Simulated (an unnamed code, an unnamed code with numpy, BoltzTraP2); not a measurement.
## O: Seebeck coefficient, 600 K against p-type doping, fitted and tested on a withheld row

System: O, 4 O in the cell, space group P2/c. Cell as run: a = 3.988, b = 3.913, c = 2.944 Å, angles 90.0, 111.5, 90.0°, 4 atoms. From the study “O: band edges, effective masses and transport”.

Method: DFT LDA, scalar-relativistic, plane waves, PAW (unnamed code). Settings shared by all rows: cutoff 420 eV. Semilocal functionals usually give gaps that are too small, and light masses that are too light along with them.

Boltzmann transport in rigid bands with a constant relaxation time, without phonon drag. Mean of the diagonal.

Results; the value marked ? is withheld:

```csv
p-type doping (cm⁻³),"Seebeck coefficient, 600 K (μV/K)"
1.000e17,631.7
1.000e18,720.4
3.000e18,629.3
1.000e19,526.3
3.000e19,432.8
1.000e20,?
3.000e20,248.1
1.000e21,168.6
```

What Seebeck coefficient, 600 K should the row at p-type doping = 1.000e20 cm⁻³ hold? Fit a suitable law to the other rows.

**Law.** For a non-degenerate semiconductor the Seebeck coefficient moves by (k/e) ln 10 = 198 μV/K for each decade of carriers, a straight line in log10 n. Only rows with |S| over 200 μV/K (a picked bound, near the onset of degeneracy) and past any maximum of |S| are used. In symbols, S = c0 + c1 log10 n, with Seebeck coefficient, 600 K in μV/K.

**Fit.** Least squares on 4 rows: the means are 19.3578 for log10 n and 459.125 for the value; the sums about the means are Sxx = 2.17065 and Sxy = -413.242. So c1 = Sxy/Sxx = -190.378 and c0 = 459.125 − c1 × 19.3578 = 4144.41.

```csv
p-type doping (cm⁻³),log10 n,computed,fit,computed − fit
3.000e18,18.477,629.3,626.80,2.50
1.000e19,19,526.3,527.23,-0.93
3.000e19,19.477,432.8,436.42,-3.62
3.000e20,20.477,248.1,246.04,2.06
```

The slope is -190 μV/K a decade, 96 % of the non-degenerate 198.

**Prediction.** At p-type doping = 1.000e20 cm⁻³, log10 n = 20, so the law predicts 336.85 μV/K. The computed value is 333.0 μV/K, 3.85 below the prediction (1.1 % of it). The row lies between fitted rows, so this is an interpolation. The miss is 1.6 times the rms residual of the fit, 2.47.

Wall times in the study that this comes from, which may hold more runs than are used here (unnamed code, LDA, O, 4 atoms, cutoff 420 eV), all on 2 threads of Arm Neoverse V2, shared host:

| run | k-mesh | dense mesh | runs | wall time |
| --- | --- | --- | --- | --- |
| SCF | 6×6×6 | – | 1 | 1.1 s |
| cell relaxation | 6×6×6 | – | 1 | 8.4 s |
| cell relaxation | 8×8×10 | – | 2 | 53 to 54 s each |
| SCF, dense-mesh levels and bands, from a saved state | 8×8×10 | 10×10×12 | 1 | 7.3 s |
| SCF and states at listed k-points, from a saved state | 8×8×10 | – | 3 | 3 to 5.2 s each |

[Launcher and loader lines and one remark on files are left out of these logs.]

[Logs are printed without paths, hosts, clocks, repeated set-up lines and the standing remarks that a program may print on its own settings, such as how far it seeks lower states.]

[Hosts, paths, dates, database ids (printed as entryN), source tags and the programs' standing remarks are cut or masked in the printed files.]
